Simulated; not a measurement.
# V_N (site 1) (+2) in a 126-atom cell of Si3N4 (P6_3/m), part 2 of 2

Aim: the structure, spin and electronic states of V_N (site 1) in Si3N4 (P6_3/m) with charge +2. The model is a cell of 126 host atoms with 1 N taken out.

Plane-wave PAW DFT, PBEsol; relaxation and single points of a defect supercell at fixed charge in a uniform background.

So far. Step 3 (Single point): The atoms' spheres hold 0.72 of the 1 μB, none over 0.03 μB.

### Step 4. A twin run

A result that moves with a numerical setting isn't converged in it, so settings are changed against the first run's last step.

Contents of qp2_M1.try0/input.yaml:

```yaml
crystal:
  lattice:
    - [11.43668588, 6.60297367, 0.0]
    - [-11.43668588, 6.60297367, 0.0]
    - [0.0, 0.0, 8.73076733]
  atoms:
    - { symbol: Si, position: [0.01869299, 0.80644826, 0.2501473] }
    - { symbol: Si, position: [0.35287182, 0.47302933, 0.24982489] }
    - { symbol: Si, position: [0.68676592, 0.14007132, 0.2496402] }
    - { symbol: Si, position: [0.21249921, 0.01912788, 0.08320031] }
    - { symbol: Si, position: [0.54548379, 0.68608613, 0.08328118] }
    - { symbol: Si, position: [0.87958613, 0.35260932, 0.08302656] }
    - { symbol: Si, position: [0.14039781, 0.45452926, 0.08342142] }
    - { symbol: Si, position: [0.47345314, 0.12019846, 0.08315135] }
    - { symbol: Si, position: [0.80615623, 0.78702295, 0.08333736] }
    - { symbol: Si, position: [0.19342081, 0.21275144, 0.24971031] }
    - { symbol: Si, position: [0.52628939, 0.87949972, 0.24997683] }
    - { symbol: Si, position: [0.85840625, 0.54458272, 0.24972159] }
    - { symbol: Si, position: [0.11971761, 0.64712416, 0.2503456] }
    - { symbol: Si, position: [0.4537901, 0.31433533, 0.24903695] }
    - { symbol: Si, position: [0.78751844, 0.98039333, 0.25010563] }
    - { symbol: Si, position: [0.31330706, 0.85970594, 0.08340255] }
    - { symbol: Si, position: [0.64678966, 0.52777398, 0.08311962] }
    - { symbol: Si, position: [0.98067543, 0.19317071, 0.08330289] }
    - { symbol: "N", position: [-0.00179977, 0.66579228, 0.25119805] }
    - { symbol: "N", position: [0.33337247, 0.33304189, 0.25050798] }
    - { symbol: "N", position: [0.66674114, -0.00022539, 0.25013065] }
    - { symbol: "N", position: [0.00038024, 0.33347828, 0.08327129] }
    - { symbol: "N", position: [0.33329458, 2.505e-05, 0.08326287] }
    - { symbol: "N", position: [0.66611705, 0.66699739, 0.08323308] }
    - { symbol: "N", position: [0.21389244, 0.45709098, 0.25017714] }
    - { symbol: "N", position: [0.5472946, 0.12331151, 0.24957981] }
    - { symbol: "N", position: [0.8786573, 0.78824908, 0.25030899] }
    - { symbol: "N", position: [0.0893412, 0.87984395, 0.08325829] }
    - { symbol: "N", position: [0.4237383, 0.54625931, 0.08330804] }
    - { symbol: "N", position: [0.75750681, 0.21308817, 0.08302713] }
    - { symbol: "N", position: [0.12230475, 0.57645695, 0.08342863] }
    - { symbol: "N", position: [0.45734342, 0.24349877, 0.08314565] }
    - { symbol: "N", position: [0.78995996, 0.90978096, 0.0833837] }
    - { symbol: "N", position: [0.21099325, 0.09068744, 0.249853] }
    - { symbol: "N", position: [0.54302917, 0.75680668, 0.25006997] }
    - { symbol: "N", position: [0.87650397, 0.42310056, 0.24978049] }
    - { symbol: "N", position: [0.12021296, 0.21042027, 0.08323263] }
    - { symbol: "N", position: [0.45298918, 0.87692791, 0.08333421] }
    - { symbol: "N", position: [0.78497406, 0.54213263, 0.08306966] }
    - { symbol: "N", position: [0.24208265, 0.78682482, 0.25019663] }
    - { symbol: "N", position: [0.5757085, 0.4536141, 0.25083776] }
    - { symbol: "N", position: [0.91015533, 0.119747, 0.25020038] }
    - { symbol: Si, position: [0.01939849, 0.80677045, 0.58326083] }
    - { symbol: Si, position: [0.35249669, 0.47534295, 0.58330578] }
    - { symbol: Si, position: [0.68724196, 0.14001737, 0.58299799] }
    - { symbol: Si, position: [0.21251583, 0.01951814, 0.41638296] }
    - { symbol: Si, position: [0.54514279, 0.68656601, 0.41674313] }
    - { symbol: Si, position: [0.87960604, 0.3524736, 0.41633676] }
    - { symbol: Si, position: [0.14012699, 0.45437635, 0.41646281] }
    - { symbol: Si, position: [0.47480675, 0.11993778, 0.41658253] }
    - { symbol: Si, position: [0.80661913, 0.78698602, 0.41722632] }
    - { symbol: Si, position: [0.1936334, 0.21327144, 0.58323475] }
    - { symbol: Si, position: [0.52604961, 0.87969892, 0.58325433] }
    - { symbol: Si, position: [0.86046134, 0.545358, 0.58305195] }
    - { symbol: Si, position: [0.12072323, 0.64744168, 0.58340903] }
    - { symbol: Si, position: [0.44902511, 0.30876112, 0.58313308] }
    - { symbol: Si, position: [0.78739345, 0.98014119, 0.58333461] }
    - { symbol: Si, position: [0.31350094, 0.86023314, 0.41656681] }
    - { symbol: Si, position: [0.6463002, 0.52684955, 0.41780987] }
    - { symbol: Si, position: [0.98085574, 0.19304393, 0.41676326] }
    - { symbol: "N", position: [-0.00046729, 0.66644688, 0.58324432] }
    - { symbol: "N", position: [0.33561678, 0.33603934, 0.58319225] }
    - { symbol: "N", position: [0.66676125, -0.00037346, 0.58312003] }
    - { symbol: "N", position: [0.00033806, 0.33322427, 0.41662132] }
    - { symbol: "N", position: [0.33383524, 0.00113249, 0.41665177] }
    - { symbol: "N", position: [0.66529995, 0.66566536, 0.41895768] }
    - { symbol: "N", position: [0.213417, 0.45701297, 0.58338517] }
    - { symbol: "N", position: [0.54771491, 0.12299519, 0.58309133] }
    - { symbol: "N", position: [0.87938608, 0.78843194, 0.58332241] }
    - { symbol: "N", position: [0.08985533, 0.8804104, 0.41667042] }
    - { symbol: "N", position: [0.42478242, 0.54589313, 0.41697166] }
    - { symbol: "N", position: [0.75745135, 0.21313121, 0.41631062] }
    - { symbol: "N", position: [0.12279242, 0.57646215, 0.41681261] }
    - { symbol: "N", position: [0.46115016, 0.24610734, 0.41748704] }
    - { symbol: "N", position: [0.78923634, 0.90891321, 0.41669954] }
    - { symbol: "N", position: [0.21283833, 0.09227989, 0.58317296] }
    - { symbol: "N", position: [0.54226731, 0.75678625, 0.58324843] }
    - { symbol: "N", position: [0.87742156, 0.42332062, 0.58298995] }
    - { symbol: "N", position: [0.12091953, 0.21106599, 0.41685053] }
    - { symbol: "N", position: [0.45310154, 0.87757164, 0.41648543] }
    - { symbol: "N", position: [0.78329924, 0.53958531, 0.41869814] }
    - { symbol: "N", position: [0.24262899, 0.78732601, 0.5834048] }
    - { symbol: "N", position: [0.91003651, 0.11950301, 0.58332158] }
    - { symbol: Si, position: [0.01872173, 0.80643162, 0.91640552] }
    - { symbol: Si, position: [0.35289639, 0.47307692, 0.91680865] }
    - { symbol: Si, position: [0.68678226, 0.14001989, 0.91645669] }
    - { symbol: Si, position: [0.21257389, 0.019535, 0.74996047] }
    - { symbol: Si, position: [0.54521851, 0.68660286, 0.74976002] }
    - { symbol: Si, position: [0.87965962, 0.35249197, 0.74965995] }
    - { symbol: Si, position: [0.14013218, 0.45438924, 0.75035231] }
    - { symbol: Si, position: [0.47478351, 0.11991191, 0.74961868] }
    - { symbol: Si, position: [0.8065676, 0.78693149, 0.7494043] }
    - { symbol: Si, position: [0.19344941, 0.21279084, 0.91677028] }
    - { symbol: Si, position: [0.52637068, 0.87960153, 0.91662684] }
    - { symbol: Si, position: [0.8584513, 0.54464643, 0.91638763] }
    - { symbol: Si, position: [0.11971633, 0.64714243, 0.91650401] }
    - { symbol: Si, position: [0.45379986, 0.31436149, 0.9172897] }
    - { symbol: Si, position: [0.78746413, 0.98041129, 0.91667217] }
    - { symbol: Si, position: [0.31350981, 0.86028413, 0.75018587] }
    - { symbol: Si, position: [0.64632355, 0.52692482, 0.74838773] }
    - { symbol: Si, position: [0.98086041, 0.19310047, 0.74979357] }
    - { symbol: "N", position: [-0.00175807, 0.66581513, 0.91538849] }
    - { symbol: "N", position: [0.33339495, 0.33309367, 0.91597607] }
    - { symbol: "N", position: [0.66676849, -0.00018931, 0.91647753] }
    - { symbol: "N", position: [0.00038112, 0.33328049, 0.7498238] }
    - { symbol: "N", position: [0.33385971, 0.00115116, 0.74971315] }
    - { symbol: "N", position: [0.66532526, 0.6657247, 0.74732021] }
    - { symbol: "N", position: [0.21392316, 0.45715842, 0.91660858] }
    - { symbol: "N", position: [0.54727109, 0.12327066, 0.916641] }
    - { symbol: "N", position: [0.87866906, 0.7882631, 0.91633319] }
    - { symbol: "N", position: [0.08988796, 0.88041691, 0.74981627] }
    - { symbol: "N", position: [0.42482357, 0.54591026, 0.7496132] }
    - { symbol: "N", position: [0.75745654, 0.21312042, 0.74969724] }
    - { symbol: "N", position: [0.12280184, 0.57648934, 0.75004474] }
    - { symbol: "N", position: [0.46115768, 0.24611805, 0.74881485] }
    - { symbol: "N", position: [0.78921996, 0.90893011, 0.75005003] }
    - { symbol: "N", position: [0.21103284, 0.0907149, 0.91650983] }
    - { symbol: "N", position: [0.54303965, 0.75683581, 0.91649345] }
    - { symbol: "N", position: [0.87646727, 0.42308823, 0.91621258] }
    - { symbol: "N", position: [0.12091884, 0.21105908, 0.74963437] }
    - { symbol: "N", position: [0.45314635, 0.87761336, 0.75011509] }
    - { symbol: "N", position: [0.78334306, 0.53966944, 0.74742823] }
    - { symbol: "N", position: [0.24211535, 0.78686188, 0.91661042] }
    - { symbol: "N", position: [0.57573601, 0.45362411, 0.91539217] }
    - { symbol: "N", position: [0.91015339, 0.11977004, 0.91642441] }
  host:
    repeats: [1, 1, 3]
    atoms:
      - { symbol: Si, position: [0.01950046, 0.80655545, 0.75] }
      - { symbol: Si, position: [0.3528338, 0.47322211, 0.75] }
      # ... 40 more atoms of the perfect host
total_charge: 2
basis:
  ecutwfc: 420
  xc_grid: 2
hamiltonian:
  xc: pbesol
  pseudopotentials: { kind: paw, paw: { folder: soft_1 }, xc_functional: pbe }
kpoints:
  mp_grid: { grid: [1, 1, 1], shift: [0.25, 0.25, 0.25] }
magnetization:
  spin_polarized: true
  initial_magnetization: 1
  spin_locking: { lock_magnetization: hard }
scf:
  occupations: { method: tetrahedron_uncorrected }
  lower_state_search: light
  max_iter: 80
output:
  forces: true
  eigenvalues: true
  charged_corrections:
    epsilon: [4.29, 4.29, 4.37]
    static_epsilon: [8.29, 8.29, 8.25]
    defect_position: [0.576408, 0.453208, 0.583333]
```

Command:

```sh
dft run input.yaml --threads 8 --pin off --max-ram 22609MiB --backend cpu --events-out ev --progress --plain --runs-dir out
```

Wall time 82 s (8 threads of Arm Neoverse V2, shared host); peak memory 5.1 GiB.

The change under test: scf.occupations.width = null (was 0.01), scf.occupations.method = "tetrahedron_uncorrected" (was "fermi_dirac") and scf.lower_state_search = "light". Keys that steer the run, such as step limits, occupations and the start, can differ too, as the input shows.

The energy moves by 0.001 eV against the sound run on this structure.

From the caveats of place-levels on the PBEsol run of this state at a 2×2×2 shifted mesh, each cut to its opening words:

- charge +2 (1 μB): it parts from the run at its places by a charge that spreads by about 2.5 Å along one vector (1.5 Å or more is wide), by its potential at epsilon [4.29, 4.29, [...]
- charge +2 (1 μB): a band-filling correction moves a carrier to the host's band edge, which changes its energy by -0.600 eV
- charge +2 (1 μB): its alignment with the host at atomic sites is doubtful: the mean over the far sites moves by +0.0806 eV from their farther parts to their nearer, more than [...]
- charge +2 (1 μB): its moments are held at its close (magnetization.spin_locking), by a field of 0.015 eV a Bohr magneton, and its energy and levels are of the state that this [...]

### Step 5. What came out

```
charge                                                                 : +2
total moment                                                           : 1.00 μB, locked in the input
energy gained in the first finished relaxation of this state as set up : 5.19 eV, from the randomly displaced start
largest displacement from the ideal sites                              : 0.06 Å
atoms nearest to the centre                                            : Si 1.73, Si 1.73, Si 1.81, N 2.75, N 2.78, N 2.78, N 2.78, N 2.78, N 2.83, N 2.83 Å
states at the filling edge                                             : filled in part
```

In words: At charge +2 the cell relaxes by 5.19 eV from its start (a figure that depends in part on that start) in its first finished relaxation; after the last one (PBEsol) atoms stand up to 0.06 Å from the ideal sites. place-levels (PBEsol) holds charge +2 at 1 μB, and puts (+3/+2) at 0.00 eV (with band filling) and (+2/+1) at 0.00 eV (with band filling) above the valence top, with a gap of 4.19 eV. The energy fell by 5.193 eV from the randomly displaced start; against the sites as typed, Si56 ends farthest off, by 0.06 Å. Against a neutral run at the same places, place-levels reads the difference in charge as wide (2.48 Å where it is widest against the cell, wide from 1.51 Å); the carrier so read can be that of either run. Under PBEsol at a 2×2×2 shifted mesh, some levels at the filling edge are filled in part, under a smearing of 0.01 eV. Under PBEsol at a 2×2×2 shifted mesh, the place-levels run that reads this state adds a band-filling term of -0.60 eV, which it does where it finds carriers beyond a band edge of the host. Under PBEsol the spin or a carrier reads as spread out; as far as it is, those hyperfine couplings shrink as the cell grows and aren't those of a centre alone. Fixed occupations did not converge here, and a width of 0.01 eV did. What this leaves open: the images are only 8.7 Å apart; PBEsol makes the gap too small and tends to spread out bound carriers; force components of up to 0.13 eV/Å remain in a run at the final settings.

[Logs are printed without paths, hosts, clocks, repeated set-up lines and the standing remarks that a program may print on its own settings, such as how far it seeks lower states.]

[Hosts, paths, dates, database ids (printed as entryN), source tags and the programs' standing remarks are cut or masked in the printed files.]

[A defect's name tells the site on which it was built; relaxed atoms can leave that site.]

[For some hosts the program warned that the k-mesh of the response run may be too coarse for force constants and the static dielectric constant; such warnings are not shown here.]
